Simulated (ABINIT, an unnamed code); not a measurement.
# SiC (P6_3mc): one GW calculation in two programs, part 3 of 3

Wanted: a cross-check of GW on SiC (P6_3mc) between programs and kinds of potentials.

ABINIT 10.8.3 and the unnamed code; PBE and many-body steps on it, plane waves. Known limits of the many-body steps: not at the basis limit; coarse k mesh.

So far. Step 6 (ABINIT, norm-conserving, contour deformation): Against G0W0 in ABINIT (6×6×1 mesh, 348 bands, screening to 176.9 eV, Godby-Needs plasmon pole), the gap moves by +0.057 eV. Step 7 (unnamed code, norm-conserving, Godby-Needs plasmon pole): Against G0W0 in ABINIT (6×6×1 mesh, 348 bands, screening to 176.9 eV, Godby-Needs plasmon pole), the gap moves by +0.033 eV.

## (8) the unnamed code, PAW, contour deformation

This step: G0W0 on PBE, plane waves, PAW.

The input, input.yaml:

```yaml
crystal:
  lattice:
    - [3.0766210102, 0.0, 0.0]
    - [-1.5383105051, 2.6644319527, 0.0]
    - [0.0, 0.0, 15.09808432]
  atoms:
    - { symbol: Si, position: [0.3333333333, 0.6666666667, 0.83298615] }
    - { symbol: Si, position: [0.6666666667, 0.3333333333, 0.33298615] }
    - { symbol: Si, position: [0.6666666667, 0.3333333333, 0.6665006] }
    - { symbol: Si, position: [0.3333333333, 0.6666666667, 0.1665006] }
    - { symbol: Si, position: [0.0, 0.0, 0.49972942] }
    - { symbol: Si, position: [0.0, 0.0, 0.99972942] }
    - { symbol: C, position: [0.0, 0.0, 0.87436641] }
    - { symbol: C, position: [0.0, 0.0, 0.37436641] }
    - { symbol: C, position: [0.3333333333, 0.6666666667, 0.70799678] }
    - { symbol: C, position: [0.6666666667, 0.3333333333, 0.20799678] }
    - { symbol: C, position: [0.6666666667, 0.3333333333, 0.54152164] }
    - { symbol: C, position: [0.3333333333, 0.6666666667, 0.04152164] }
kpoints:
  mp_grid: { grid: [6, 6, 1] }
hamiltonian:
  xc: pbe
scf:
  occupations: { method: fixed }
gw:
  n_empty_bands: 324
  ecut_chi: 176.87
  qp_bands: [v2, c2]
  qp_kpoints: [[0.0, 0.0, 0.0], [0.5, 0.0, 0.0]]
  screening: { model: contour_deformation }
```

On the command line:

```bash
> dft run input.yaml --threads 16 --pin off --max-ram 29491MiB --backend cpu --events-out ev --progress --plain --runs-dir out
```

Numbers of over 12 decimals in the logs are rounded to 6 here.

Log:

```text
[...]
Crystal: 12 atoms, lattice volume = 123.766 Å³
Basis set: ecut = 420 eV, 2415 PW (Γ)
Bands: 36, of which v1, the nominal top of the filled ones, is band 24 counted from 1 (23 counted from 0)
Symmetry: 12 space group operations
[...]
k-points: 7 of 36
[...]
SCF iter   1: F=—  HF=-5322.903420 eV  |F-HF|=—  |Δ(HF+E_count)|=         —  Δρ=2.33e-3  dr2=6.66e-3  ethr=1.77e-3  ⟨swp⟩=4.9  Hψ=1043  notcnv=0  defer=65
[...]
SCF iter   7: F=-5322.903894 eV  HF=-5322.903894 eV  |F-HF|=5.63e-9  |Δ(HF+E_count)|=   3.23e-7  Δρ=2.91e-6  dr2=9.60e-9  ethr=2.08e-10  ⟨swp⟩=12.3  Hψ=1221  notcnv=0
SCF 1 converged in 7 iterations: F = -5322.903894 eV  dr2 = 9.60e-9
[...]
NSCF: frozen V_eff on 7 k-points
G₀W₀ screening: q 1/7
[... further progress lines ...]
[...]
SCF converged after 7 iterations
Free energy (F): -5322.903894 eV
[...]
Internal energy: -5322.903894 eV  (E = F + TS)
E sigma→0 (E₀):  -5322.903894 eV
Fermi energy:    9.569437 eV
[...]
--- Band table (eV; the first three rows and the last of 7) ---
  k-point 0: bands = [... 20 lower, 9.2674, 9.5332, 9.5694, 9.5694, 14.7692, 14.9384, 15.3502, 15.8590, ... 8 higher]
  k-point 1: bands = [... 20 lower, 8.8064, 8.8456, 9.2289, 9.3341, 14.3036, 14.6887, 14.7820, 15.4640, ... 8 higher]
  k-point 2: bands = [... 20 lower, 8.0725, 8.1019, 8.4870, 8.7458, 12.3939, 12.4808, 13.3236, 13.8998, ... 8 higher]
  k-point 6: bands = [... 20 lower, 6.4083, 7.3513, 7.4966, 7.4966, 13.0534, 13.0534, 13.3431, 14.6485, ... 8 higher]
--- G₀W₀: contour deformation, 6 samples at zero and on the imaginary axis and 1 off it, 36 q-points, 324 empty bands' worth ---
[...]
bands read: the sum over 348 bands ends inside a degenerate multiplet in 1 slot, whose members it reads at an even weight; the widest, k=0: bands 348 to 349 (counted from 1) at 1/2 each
[...]
0    23      9.5694   -18.3611     2.1167   -15.7608  0.7892     9.0842     9.0859  root
     0    24      9.5694   -18.3611     2.1167   -15.7608  0.7892     9.0842     9.0859  root
     0    25     14.7692    -9.1285    -4.7610   -14.4891  0.8022    15.3717    15.3687  root
     0    26     14.9384    -9.0261    -4.8068   -14.4360  0.8014    15.5448    15.5416  root
     3    23      7.9046   -18.0411     2.3937   -15.0463  0.7834     7.3003     7.3035  root
     3    24      8.4678   -18.6495     2.4472   -15.6233  0.7844     7.8860     7.8888  root
     3    25     11.5924    -7.5371    -3.9313   -11.7865  0.8146    11.9111    11.9105  root
     3    26     11.7854    -7.4313    -4.0325   -11.7982  0.8156    12.1204    12.1197  root
```

Elapsed: 55 s, on 16 threads of AMD EPYC 7R43, shared host; peak memory 2.9 GiB; 12 min of CPU time.

Numbers from this step:

| Item | Value |
| --- | --- |
| G0W0 gap on the points computed | 2.825 eV |
| starting gap on the mesh | 2.023 eV |
| Z at the valence top | 0.7892 |
| Z at the conduction bottom | 0.8146 |
| k of the valence top | 0, 0, 0 |
| k of the conduction bottom | 0, -0.5, 0 |
| gap by the linearised equation | 2.827 eV |

Against G0W0 in ABINIT (6×6×1 mesh, 348 bands, screening to 176.9 eV, contour deformation), the gap moves by +0.056 eV.

## (9) the unnamed code, norm-conserving, contour deformation

This step: G0W0 on PBE, plane waves, norm-conserving pseudopotentials.

Changes to input.yaml since step 8:

```diff
@@ -22,2 +22,3 @@
   xc: pbe
+  pseudopotentials: { kind: nc, accuracy: standard }
 scf:
@@ -30 +31,4 @@
   screening: { model: contour_deformation }
+  pair_densities: pseudo
+basis:
+  ecutwfc: 1006.82
```

Log:

```text
[...]
Crystal: 12 atoms, lattice volume = 123.766 Å³
Basis set: ecut = 1006.82 eV, 8941 PW (Γ)
Bands: 36, of which v1, the nominal top of the filled ones, is band 24 counted from 1 (23 counted from 0)
Symmetry: 12 space group operations
[...]
k-points: 7 of 36
[...]
0    25     14.7874    -6.9347    -4.8078   -12.1570  0.7997    15.2033    15.2019  root
     0    26     14.9571    -6.8438    -4.8511   -12.1021  0.7988    15.3659    15.3643  root
     3    23      7.9181   -17.0171     2.4131   -13.9244  0.7822     7.2342     7.2384  root
     3    24      8.4816   -17.6395     2.4686   -14.5157  0.7831     7.8229     7.8265  root
     3    25     11.6115    -6.7674    -3.9384   -10.9444  0.8133    11.8505    11.8501  root
     3    26     11.8044    -6.5028    -4.0450   -10.7897  0.8142    12.0466    12.0463  root
[key lines of the parts left out:]
SCF converged after 9 iterations
Free energy (F): -1676.698425 eV
Fermi energy:    9.585070 eV
```

Wall time 39 s (16 threads); peak memory 6 GiB; 9.2 min of CPU time.

Numbers from this step:

- G0W0 gap on the points computed: 2.788 eV
- starting gap on the mesh: 2.026 eV
- k of the valence top: 0, 0, 0
- k of the conduction bottom: 0, -0.5, 0
- gap by the linearised equation: 2.790 eV

Against G0W0 in ABINIT (6×6×1 mesh, 348 bands, screening to 176.9 eV, contour deformation), the gap moves by +0.019 eV.

## (10) The runs together

Times are wall times on the hardware named with each run, good to a factor of about two. A run's time includes the screening step that it read.

| run | mesh | bands | screening cutoff (eV) | DFT gap (eV) | gap on the mesh (eV) | direct (eV) | ε∞ used | time |
| --- | --- | --- | --- | --- | --- | --- | --- | --- |
| ABINIT, norm-conserving, Godby-Needs plasmon pole | 6×6×1 | 348 | 176.9 | 2.027 | 2.712 | 3.960 | 6.96 | - |
| ABINIT, norm-conserving, contour deformation | 6×6×1 | 348 | 176.9 | 2.027 | 2.769 | 4.006 | 6.99 | - |
| unnamed code, norm-conserving, Godby-Needs plasmon pole | 6×6×1 | 348 | 176.87 | 2.026 | 2.745 | - | 6.95 | 50 s |
| unnamed code, PAW, contour deformation | 6×6×1 | 348 | 176.87 | 2.023 | 2.825 | - | 6.99 | 55 s |
| unnamed code, norm-conserving, contour deformation | 6×6×1 | 348 | 176.87 | 2.026 | 2.788 | - | 6.95 | 39 s |

## (11) Results

| Item | Value |
| --- | --- |
| ABINIT, norm-conserving, Godby-Needs plasmon pole | 2.712 eV |
| ABINIT, norm-conserving, contour deformation | 2.769 eV |
| unnamed code, norm-conserving, Godby-Needs plasmon pole | 2.745 eV |
| unnamed code, PAW, contour deformation | 2.825 eV |
| unnamed code, norm-conserving, contour deformation | 2.788 eV |
| known limits | not at the basis limit; coarse k mesh |

What this shows: unnamed code, norm-conserving, Godby-Needs plasmon pole lies +0.033 eV from ABINIT, norm-conserving, Godby-Needs plasmon pole; the starts differ by −0.0002 eV and the shifts by +0.033 eV. The unnamed code, PAW, contour deformation lies +0.056 eV from ABINIT, norm-conserving, contour deformation; the starts differ by −0.004 eV and the shifts by +0.059 eV. The unnamed code, norm-conserving, contour deformation lies +0.019 eV from ABINIT, norm-conserving, contour deformation; the starts differ by −0.0002 eV and the shifts by +0.019 eV. Rows with PAW differ in potentials and in the treatment of core-valence exchange; only pairs with norm-conserving files and the same frequency model test the programs themselves. The unnamed code builds its density on the GW mesh itself and its time holds the whole chain; ABINIT read a density from a denser mesh. Bands and cutoff are finite, so the gap is not at the basis limit. The miss can reach some tenths of an eV and take either sign; the mesh is an error of its own. In the G0W0 runs levels were corrected at 2 k points alone, so a gap called «on the mesh» is the least over those, and an edge elsewhere would be missed. The 6×6×1 mesh is coarse for this cell (its supercell is 15 Å along the shortest edge). The RPA ε∞ on it, from the PBE start, is 6.91 and 6.96; such meshes misread the long-range screening, most where the gap is narrow.

[Paths, hosts, dates, memory and timing lines, banners, echoed tables and standing remarks are left out of the program output.]

[Logs are printed without paths, hosts, clocks, repeated set-up lines and the standing remarks that a program may print on its own settings, such as how far it seeks lower states.]

[Runs of the session that timed out or met a known fault of the program may be left out.]

[Hosts, paths, dates, database ids (printed as entryN), source tags and the programs' standing remarks are cut or masked in the printed files.]

[G0W0 gaps are taken among the corrected bands and points alone; a level outside them can change the order at an edge.]

[Where the unnamed code stands beside ABINIT at settings called matched, ABINIT's density can come from a denser mesh and the files from another edition; pairs whose starting gaps differed by over 0.03 eV were left out, so agreement reads better than it is.]
